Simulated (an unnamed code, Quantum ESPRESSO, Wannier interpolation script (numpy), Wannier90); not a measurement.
**HfS: spin Hall conductivity from Wannier functions**

Wanted: a Wannier model of HfS with spin–orbit coupling and its spin Hall conductivity.

Calculated with the unnamed code; PBE, plane waves, spinors with spin–orbit coupling; Wannier interpolation.

### 1. Set-up

Symmetry: P-6m2, No. 187, hexagonal system. Conventional cell: a = 3.385 Å, b = 3.385 Å, c = 3.429 Å, α = 90.00°, β = 90.00°, γ = 120.00°. Hf has 6 S at 2.60 Å nearest. Nearest to S lie 6 Hf at 2.60 Å. Farther neighbours and most contacts between anions are not listed.

The cell is taken from the Materials Project. The cell comes from a database of computed structures and need not be a phase that has been made.

### 2. Self-consistent run

Without spin–orbit coupling the spin Hall conductivity of a non-magnetic crystal vanishes, so the run uses two-component states. It also sets the energy scale for the windows of the Wannier step. A path through the zone is solved too, as a test for the model.

Contents of input.yaml:

```yaml
crystal:
  lattice:
    - [3.3851959966, 0.0, 0.0]
    - [-1.6925979983, 2.9316657298, 0.0]
    - [0.0, 0.0, 3.42923596]
  atoms:
    - { symbol: Hf, position: [0.0, 0.0, 0.0] }
    - { symbol: S, position: [0.66666667, 0.33333333, 0.5] }
kpoints:
  mp_grid: { grid: [7, 7, 6] }
  band_path:
    path:
      - [0.0, 0.0, 0.0]
      - [0.5, 0.0, 0.0]
      - [0.3333333333, 0.3333333333, 0.0]
      - [0.0, 0.0, 0.0]
      - [0.0, 0.0, 0.5]
      - [0.5, 0.0, 0.5]
    npoints: 15
scf:
  occupations: { method: fermi_dirac, width: 0.05 }
  n_extra_bands: 12
  max_iter: 120
hamiltonian:
  xc: pbe
magnetization:
  noncollinear: true
  spin_orbit: true
output:
  write_bands: true
  eigenvalues: true
checkpoint:
  write: ck
```

Started as:

```sh
> dft run input.yaml --threads 2 --pin off --max-ram 6144MiB --backend cpu --events-out ev --progress --plain --runs-dir out
```

Numbers of over 12 decimals in the logs are rounded to 6 here.

The program printed:

```text
scf.n_extra_bands = 12 over 32 filled bands (N_el = 32.0): the run solves 44 bands
Engine: dft, aarch64-unknown-linux-gnu
Pseudopotentials: kind: paw_fr
Pseudopotential: Hf, paw_fr, valence charge 26, recommended cutoff 420 eV (normal), Hf.paw#standard-fr
Pseudopotential: S, paw_fr, valence charge 6, recommended cutoff 420 eV (normal), S.paw#standard-fr
Functional definition: PBE
  parameter kappa = 0.804
  parameter beta = 0.066725
  exchange = pbe_x(kappa = kappa, mu = beta*pi^2/3)
  correlation = pbe_c(beta = beta)
non-collinear run that drives no moment, with spin-orbit: no starting moment large enough to seed its density (crystal.atoms[].spin), no starting occupations that ask for one, no magnetisation constraint and no magnetic field, so the semilocal B_xc is pinned to zero
Crystal: 2 atoms, lattice volume = 34.033 Å³
Basis set: ecut = 420 eV, 671 PW (Γ)
Bands: 44, of which v1, the nominal top of the filled ones, is band 32 counted from 1 (31 counted from 0)
Symmetry: 12 space group operations + 12 with time reversal
Magnetic group: BNS 187.210 (UNI 1440), of the structure as read, at distance tolerance 3.2e-5 Å
k-points: 32 of 294 (time reversal used)
Projection manifold: j_resolved (fully-relativistic pseudo-atomic orbitals)
Non-local potential: Hf, projectors of the file, l = 0: 3, l = 1: 4, l = 2: 4, l = 3: 6
Non-local potential: S, projectors of the file, l = 0: 2, l = 1: 4, l = 2: 4
PAW form: soft (Blöchl's): semilocal exchange-correlation on the pseudo side does not see the compensation charge
PAW one-centre angular grid: Hf, 590 points (default); XC on 64 Gauss nodes
PAW one-centre angular grid: S, 110 points (default); XC on 64 Gauss nodes
Initial density: superposition of atomic densities (chi_scale 0.1, normalization cell, long waves kept (reshape's long-wave potential 0.00 eV rms))
Initial wavefunctions: pseudopotential atomic-orbital guess
Functional: x = pbe(κ = 0.804, μ = 0.219515), c = pbe(β = 0.066725)
SCF iter   1: F=—  HF=-16645.366557 eV  |F-HF|=—  |Δ(HF+E_count)|=         —  Δρ=4.88e-2  dr2=1.12e0  dr2_m=0.00e0 (ungated)  ethr=3.10e-3  |M|=0.00e0 ∫|m|=0.00e0 μB  |m|>n=0.0e0 m-floor=0.0e0 τ_xc=0.0e0  β_m=0.30  ⟨swp⟩=6.1  Hψ=6006  notcnv=0  defer=9
preconditioner: auto → none  [metal: Δε(μ)=0.111 eV  Ē_g=17.324 eV  σ=0.050 eV  W_gap=0.47  n_scr=8 (ndim 8)  ℏωp=33.7 eV  f_vac=0.000  D(μ)=0.26/eV (n_scr^D=0)  sad-step TF]
SCF iter   2: F=—  HF=-16645.208167 eV  |F-HF|=—  |Δ(HF+E_count)|=   1.58e-1  Δρ=3.49e-2  dr2=5.68e-1  dr2_m=0.00e0 (ungated)  ethr=3.10e-3  |M|=0.00e0 ∫|m|=0.00e0 μB  |m|>n=0.0e0 m-floor=0.0e0 τ_xc=0.0e0  β_m=0.62  ⟨swp⟩=1.7  Hψ=1737  notcnv=0  defer=90
SCF iter   3: F=—  HF=-16645.056878 eV  |F-HF|=—  |Δ(HF+E_count)|=   1.51e-1  Δρ=6.10e-3  dr2=1.12e-2  dr2_m=0.00e0 (ungated)  ethr=1.77e-3  |M|=0.00e0 ∫|m|=0.00e0 μB  |m|>n=0.0e0 m-floor=0.0e0 τ_xc=0.0e0  β_m=0.56  ⟨swp⟩=2.3  Hψ=2203  notcnv=0  defer=132
SCF iter   4: F=—  HF=-16645.044938 eV  |F-HF|=—  |Δ(HF+E_count)|=   1.19e-2  Δρ=2.41e-3  dr2=1.53e-3  dr2_m=0.00e0 (ungated)  ethr=3.49e-5  |M|=0.00e0 ∫|m|=0.00e0 μB  |m|>n=0.0e0 m-floor=0.0e0 τ_xc=0.0e0  β_m=0.64  ⟨swp⟩=2.0  Hψ=2950  notcnv=0  defer=128
SCF iter   5: F=—  HF=-16645.045220 eV  |F-HF|=—  |Δ(HF+E_count)|=   2.81e-4  Δρ=4.50e-4  dr2=5.41e-5  dr2_m=0.00e0 (ungated)  ethr=4.79e-6  |M|=0.00e0 ∫|m|=0.00e0 μB  |m|>n=0.0e0 m-floor=0.0e0 τ_xc=0.0e0  β_m=0.71  ⟨swp⟩=2.0  Hψ=2136  notcnv=0  defer=128
SCF iter   6: F=—  HF=-16645.045226 eV  |F-HF|=—  |Δ(HF+E_count)|=   6.26e-6  Δρ=6.93e-5  dr2=1.09e-6  dr2_m=0.00e0 (ungated)  ethr=1.69e-7  |M|=0.00e0 ∫|m|=0.00e0 μB  |m|>n=0.0e0 m-floor=0.0e0 τ_xc=0.0e0  β_m=0.73  ⟨swp⟩=2.0  Hψ=2306  notcnv=0  defer=128
SCF iter   7: F=-16645.045226 eV  HF=-16645.045226 eV  |F-HF|=3.80e-8  |Δ(HF+E_count)|=   6.44e-7  Δρ=1.20e-5  dr2=3.97e-8  dr2_m=0.00e0 (ungated)  ethr=3.13e-10  |M|=0.00e0 ∫|m|=0.00e0 μB  |m|>n=0.0e0 m-floor=0.0e0 τ_xc=0.0e0  ⟨swp⟩=8.8  Hψ=5619  notcnv=0
SCF 1 converged in 7 iterations: F = -16645.045226 eV  dr2 = 3.97e-8
  greatest PAW one-centre occupation: 0.998 electrons in one spin orbital (limit 2), on the Hf atom at site 0 (counted from 0), in its partial waves of l = 0
NSCF: frozen V_eff on 76 k-points
SCF converged after 7 iterations
Magnetization: |M| = 0.0000 μB,  M = (+0.0000, +0.0000, +0.0000) μB
Absolute magnetization: 0.0000 μB (∫|m|)
  site 0: m = (+0.0000, +0.0000, +0.0000) μB, |m| = 0.0000 μB  (R = 1.07 Å)
  site 1: m = (+0.0000, +0.0000, +0.0000) μB, |m| = 0.0000 μB  (R = 1.07 Å)
Free energy (F): -16645.045226 eV
Harris-Foulkes:  -16645.045226 eV  (|F-HF|=3.80e-8)
Internal energy: -16645.042535 eV  (E = F + TS)
E sigma→0 (E₀):  -16645.043880 eV
Entropy (-TS):   -0.002691 eV (-1.345 meV/atom)
Fermi energy:    18.763894 eV
--- Per-component energies (eV) ---
  E_band       = 40.693541
  E_kinetic    = 534.764160
  E_local      = -5665.360832  (includes V_loc(G=0)·N_el)
  E_nonlocal   = -1218.010661
  E_hartree    = 2662.618479
  E_xc         = -398.654576
  E_vxc        = -356.346104  (∫ρ·V_xc dr)
  E_paw        = -7545.651254  (= ΣΔE_a)
  E_vpaw       = 1420.419516  (= ΣTr[D̂ρ^β])
  E_aug_tail   = 0.000000  (compensation charges beyond the density's cutoff)
  E_ewald      = -5014.747851
  E_smearing   = -0.002691  (= −TS)
  E_closure    = -0.000000  (closes the sum)
  Σ components = -16645.045226   (vs F -16645.045226, Δ=0.00e0)
--- Band table (eV; the first three rows and the last of 32) ---
  k-point 0: bands = [... 28 lower, 14.8568, 14.8568, 15.5225, 15.5225, 20.2158, 20.2158, 21.1193, 21.1193, ... 8 higher]
  k-point 1: bands = [... 28 lower, 14.7221, 14.7651, 17.2711, 17.2711, 19.4622, 19.6612, 19.6612, 19.8004, ... 8 higher]
  k-point 2: bands = [... 28 lower, 14.9671, 15.0297, 18.4858, 18.7727, 18.7991, 18.7991, 19.4399, 19.4399, ... 8 higher]
  k-point 31: bands = [... 28 lower, 13.5115, 13.5203, 17.8756, 18.0420, 21.7218, 21.7617, 22.0986, 22.4417, ... 8 higher]
```

Elapsed: 12 s, on 2 threads of Arm Neoverse V2, shared host; peak memory 0.47 GiB.

This step gave:

```yaml
fermi_energy: 18.76 eV
```

The run, held to time reversal, converged; its Fermi energy lies at 18.76 eV on this program's zero.

### 3. Overlaps and projections

The dense sums are done on a tight-binding model made from this coarse mesh. The frozen window covers the Fermi energy, where the model has to be best; the outer window reaches high to give the trial orbitals states to project on.

Trial orbitals: Hf 6s, Hf 5d and S 3p (18 spinor functions). The windows are counted from the Fermi energy of the run before: outer to 13.7 eV above it, frozen to 2.5 eV.

input.yaml, the sections that differ from step 2:

```yaml
kpoints:
  mp_grid: { grid: [7, 7, 6] }
checkpoint:
  read: ck
output:
  wannier:
    kmesh: [5, 5, 4]
    projections:
      - { species: Hf, l: s, shell: 6 }
      - { species: Hf, l: d, shell: 5 }
      - { species: S, l: p, shell: 3 }
    seedname: w
    disentanglement:
      window: [9.66, 32.47]
      frozen_window: [9.66, 21.32]
      conv_tol: 1.0e-07
      mix: 1.0
    minimise: true
    conv_tol: 1.0e-05
    max_iter: 1500
    write_tb: true
# crystal, scf, hamiltonian, magnetization: as in step 2
```

The program printed:

```text
[...]
Crystal: 2 atoms, lattice volume = 34.033 Å³
Basis set: ecut = 420 eV, 671 PW (Γ)
Bands: 44, of which v1, the nominal top of the filled ones, is band 32 counted from 1 (31 counted from 0)
Symmetry: 12 space group operations + 12 with time reversal
[...]
k-points: 32 of 294 (time reversal used)
Projection manifold: j_resolved (fully-relativistic pseudo-atomic orbitals)
[...]
Stability of the state it starts from, as read at its close in the noncollinear treatment: not read negative (Ritz values of 1 − χ₀K, real part plus size of imaginary part, from 0.94 to 1.7, by its mixing steps under the symmetry group of the SCF that read it)
[...]
iter 1 solved again at ethr=1.00e-7 eV; its pass at ethr=3.10e-3 eV (dr2=3.21e-5 eV) is discarded
[...]
SCF iter   2: F=-16645.045226 eV  HF=-16645.045226 eV  |F-HF|=6.18e-10  |Δ(HF+E_count)|=   2.00e-8  Δρ=7.67e-6  dr2=6.39e-9  dr2_m=0.00e0 (ungated)  ethr=1.25e-10  |M|=0.00e0 ∫|m|=0.00e0 μB  |m|>n=0.0e0 m-floor=0.0e0 τ_xc=0.0e0  ⟨swp⟩=5.1  Hψ=4329  notcnv=0
SCF 1 converged in 2 iterations: F = -16645.045226 eV  dr2 = 6.39e-9
[...]
NSCF: frozen V_eff on 19 k-points
the Wannier pass solved 19 of the 100 points of its mesh, and has the states at the others by symmetry: states obtained by the crystal's operations at points that were solved too leave a residual of 5.36e-13 eV (read by the count's bands and the next), within 8.33e-6 eV
[...]
SCF converged after 2 iterations
Magnetization: |M| = 0.0000 μB,  M = (+0.0000, +0.0000, +0.0000) μB
Absolute magnetization: 0.0000 μB (∫|m|)
  site 0: m = (+0.0000, +0.0000, +0.0000) μB, |m| = 0.0000 μB  (R = 1.07 Å)
  site 1: m = (+0.0000, +0.0000, +0.0000) μB, |m| = 0.0000 μB  (R = 1.07 Å)
Free energy (F): -16645.045226 eV
[...]
Internal energy: -16645.042535 eV  (E = F + TS)
E sigma→0 (E₀):  -16645.043880 eV
Entropy (-TS):   -0.002691 eV (-1.345 meV/atom)
Fermi energy:    18.763950 eV
[...]
--- Band table (eV; the first three rows and the last of 32) ---
  k-point 0: bands = [... 28 lower, 14.8568, 14.8568, 15.5225, 15.5225, 20.2158, 20.2158, 21.1194, 21.1194, ... 8 higher]
  k-point 1: bands = [... 28 lower, 14.7220, 14.7651, 17.2711, 17.2711, 19.4623, 19.6613, 19.6613, 19.8005, ... 8 higher]
  k-point 2: bands = [... 28 lower, 14.9670, 15.0297, 18.4859, 18.7727, 18.7991, 18.7991, 19.4400, 19.4400, ... 8 higher]
  k-point 31: bands = [... 28 lower, 13.5115, 13.5202, 17.8756, 18.0421, 21.7218, 21.7617, 22.0986, 22.4418, ... 8 higher]
Wannier search: line search 1 of at most 1500: gauge-dependent spread (as the search counts it) 24.5037971 Å², largest recent change 7.9e0 Å² and fall left 5.1e0 Å² against conv_tol 1.0e-5 Å², 0 stops escaped
WARN: <dir> 212 periodic images of 192 elements of H(R) lie 4.88e-4 to 1.95e-3 Å beyond their element's nearest image, near the 9.77e-4 Å window within which an element is shared among its images; whether they share it moves the interpolated H(k) by 3.0e-2 eV (Frobenius norm, root mean square over the Brillouin zone); at the model's own mesh points H(k) does not change
```

Elapsed: 16 s, on 2 threads; peak memory 0.51 GiB; 30 s of CPU time.

Numbers from this step:

- gauge-invariant spread: 31.45 Å²
- total spread: 35.96 Å²
- line searches of the spread: 70
- subspace iterations: 105
- mean miss of frozen states between mesh points: 0.01710 eV

### 4. Interpolation on dense meshes

The spin Berry curvature peaks sharply where spin–orbit coupling splits states near the Fermi energy, so the sum is repeated on finer meshes, and a temperature smooths the occupation step.

A script picks the subspace from the projections, lowers the spread by a short descent, and takes spin and orbital operators from the orthonormalised projections. Pairs of states closer than 0.02 eV are damped in the spin and orbital sums (the key broadening serves the optics alone). Meshes are rounded to multiples of the Wannier mesh, and the results are averaged over the point group, which imposes its zeros and equalities. The tops of the windows are set anew from the energies on the Wannier mesh. 

Contents of berry.in:

```
seed = w
model = projections
fermi_energy = 18.76389
temperature = 100
threads = 2
electrons = 8
meshes = 35 35 28  75 75 60  110 110 88
reduce_mesh = true
outer_window = 9.66 32.35
frozen_window = 9.66 21.58
subspace_iterations = 15
spread_steps = 150
start = atomic
broadening = 0.1
plane = -0.5 -0.5 -0.0  1 0 0  0 1 0
plane_points = 61
node_window = 0.2
node_mesh = 14
bands_file = bands.tsv
path = 0 0 0  0.5 -0 0  0.33333333 0.33333333 0  0 0 0  0 0 0.5  0.5 -0 0.5
check_window = 1.5
```

Started as:

```sh
> python berry.py berry.in
```

The program printed:

```text
Wannier interpolation of Berry-phase quantities

 bands 54, functions 18, k-points 100 (5 5 4), neighbours 8
 states in the outer window: 26 to 28; frozen: 8 to 16
 subspace: Omega_I = 34.3015 A^2 after 15 iterations; least singular value of the projections 3.24e-01; spread descent 78 steps; share on the trial orbitals 0.9732
 total spread 39.4693 A^2
   n      centre (A)                     spread (A^2)
   1    0.0000    0.0071    0.0000     3.8521
   2    0.0000    0.0072    0.0000     3.8521
   3    0.0000   -0.0034    0.0000     2.1620
   4    0.0000   -0.0034    0.0000     2.1620
   5    0.0000   -0.0559    0.0000     2.1476
   6    0.0000   -0.0559    0.0000     2.1476
[...]
sums are averaged over 24 operations of the point group (12 with time reversal)
 Fermi level of the model for 8 electrons at 100 K: 18.6687 eV (-95 meV from the typed one)

 bands on the path within 1.5 eV of the Fermi level: miss against the run's own, r.m.s. 67.1 meV, largest 313 meV (430 levels)
 model ready after 7 s

 anomalous Hall conductivity at the Fermi level (S/cm)
   mesh            T = 0: yz          zx          xy    |  T: yz          zx          xy       seconds   points summed
   35   35   28          0.0         0.0         0.0  |         0.0         0.0         0.0       9.3     34300
   75   75   60          0.0         0.0         0.0  |         0.0         0.0         0.0       5.8     21600
  110  110   88          0.0         0.0         0.0  |         0.0         0.0         0.0      16.7     62400
 mesh 35 35 28: spin Hall z:xy x:yz y:zx    -427.2    -105.7    -142.9; orbital    2174.9     981.2    1165.1; Nernst   0.000   0.000   0.000
 mesh 75 75 60: spin Hall z:xy x:yz y:zx    -425.5    -176.5    -120.2; orbital    2188.7     853.4    1151.5; Nernst   0.000   0.000   0.000
 mesh 110 110 88: spin Hall z:xy x:yz y:zx    -420.8    -130.6    -135.2; orbital    2191.8     923.2    1152.2; Nernst   0.000   0.000   0.000
 largest part removed by the averaging on the shifted mesh 35 35 28 (noise of model and mesh): ahc 9, shc 17, ohc 51

 at the Fermi level, T = 100 K: states below 8.000, density of states 0.098 /eV a cell
[...]
plasma energies xx yy zz (eV):    0.489    0.489    1.075
[...]
spin Hall conductivity ((hbar/e) S/cm); rows current, columns field
   x         0.0        0.0        0.0
             0.0        0.0     -130.6
             0.0      135.2        0.0
   y         0.0        0.0      130.6
             0.0        0.0        0.0
          -135.2        0.0        0.0
   z         0.0     -420.8        0.0
           420.8        0.0        0.0
             0.0        0.0        0.0
 orbital (atom-centred) Hall conductivity ((hbar/e) S/cm); rows current, columns field
   x         0.0        0.0        0.0
             0.0        0.0      923.2
             0.0    -1152.2        0.0
   y         0.0        0.0     -923.2
             0.0        0.0        0.0
          1152.2        0.0        0.0
   z         0.0     2191.8        0.0
         -2191.8        0.0        0.0
             0.0        0.0        0.0
[...]
curvature map on 61 x 61 points: largest |Omega| x y z (A^2)        0.0        0.0       95.1

 touching points of neighbouring bands within 0.2 eV: 7 found (0 s; the search isn't exhaustive)
    k (fractional)              lower band  E-EF (eV)  Chern number
   0.0000   0.0087  -0.5000        9       0.138 line or unresolved
   0.0000   0.0000   0.3050        8       0.120 line or unresolved
   0.0000   0.0000  -0.3050        8       0.120 line or unresolved
  -0.2712  -0.4007   0.0000        8       0.052 line or unresolved
  -0.4045  -0.2725   0.0000        8       0.056 line or unresolved
   0.3146   0.2967   0.0000        8       0.086 line or unresolved
   0.3454   0.3675   0.0000        8       0.067 line or unresolved

 done after 41 s
```

The job ended after 41 s (2 threads; peak memory 0.23 GiB; 76 s of CPU time).

The model misses the run's bands near the Fermi energy by more than 50 meV r.m.s. or 400 meV, so its sums are not taken as properties.

Read from the output:

- least singular value of the projections: 0.3244
- miss along the path near the Fermi energy, r.m.s.: 0.06711 eV
- miss along the path near the Fermi energy, largest: 0.3126 eV

### 5. What came out

```yaml
hall_conductivities: none obtained
```

In words: No Hall value is taken from this chain: the model missed its limits, as told above.

[Logs and program files are shortened in this print: banners, set-up blocks, solver, clock and traceback lines can be left out without a mark of their own.]

[Logs are printed without paths, hosts, clocks, repeated set-up lines and the standing remarks that a program may print on its own settings, such as how far it seeks lower states.]

[Hosts, paths, dates, database ids (printed as entryN), source tags and the programs' standing remarks are cut or masked in the printed files.]

[Where a cell is said to come from a database of computed structures, the database is the Materials Project.]

[Lattice constants of own cells that a recipe calls measured were typed without a cited source.]

[This study's Quantum ESPRESSO runs used version 7.5.]
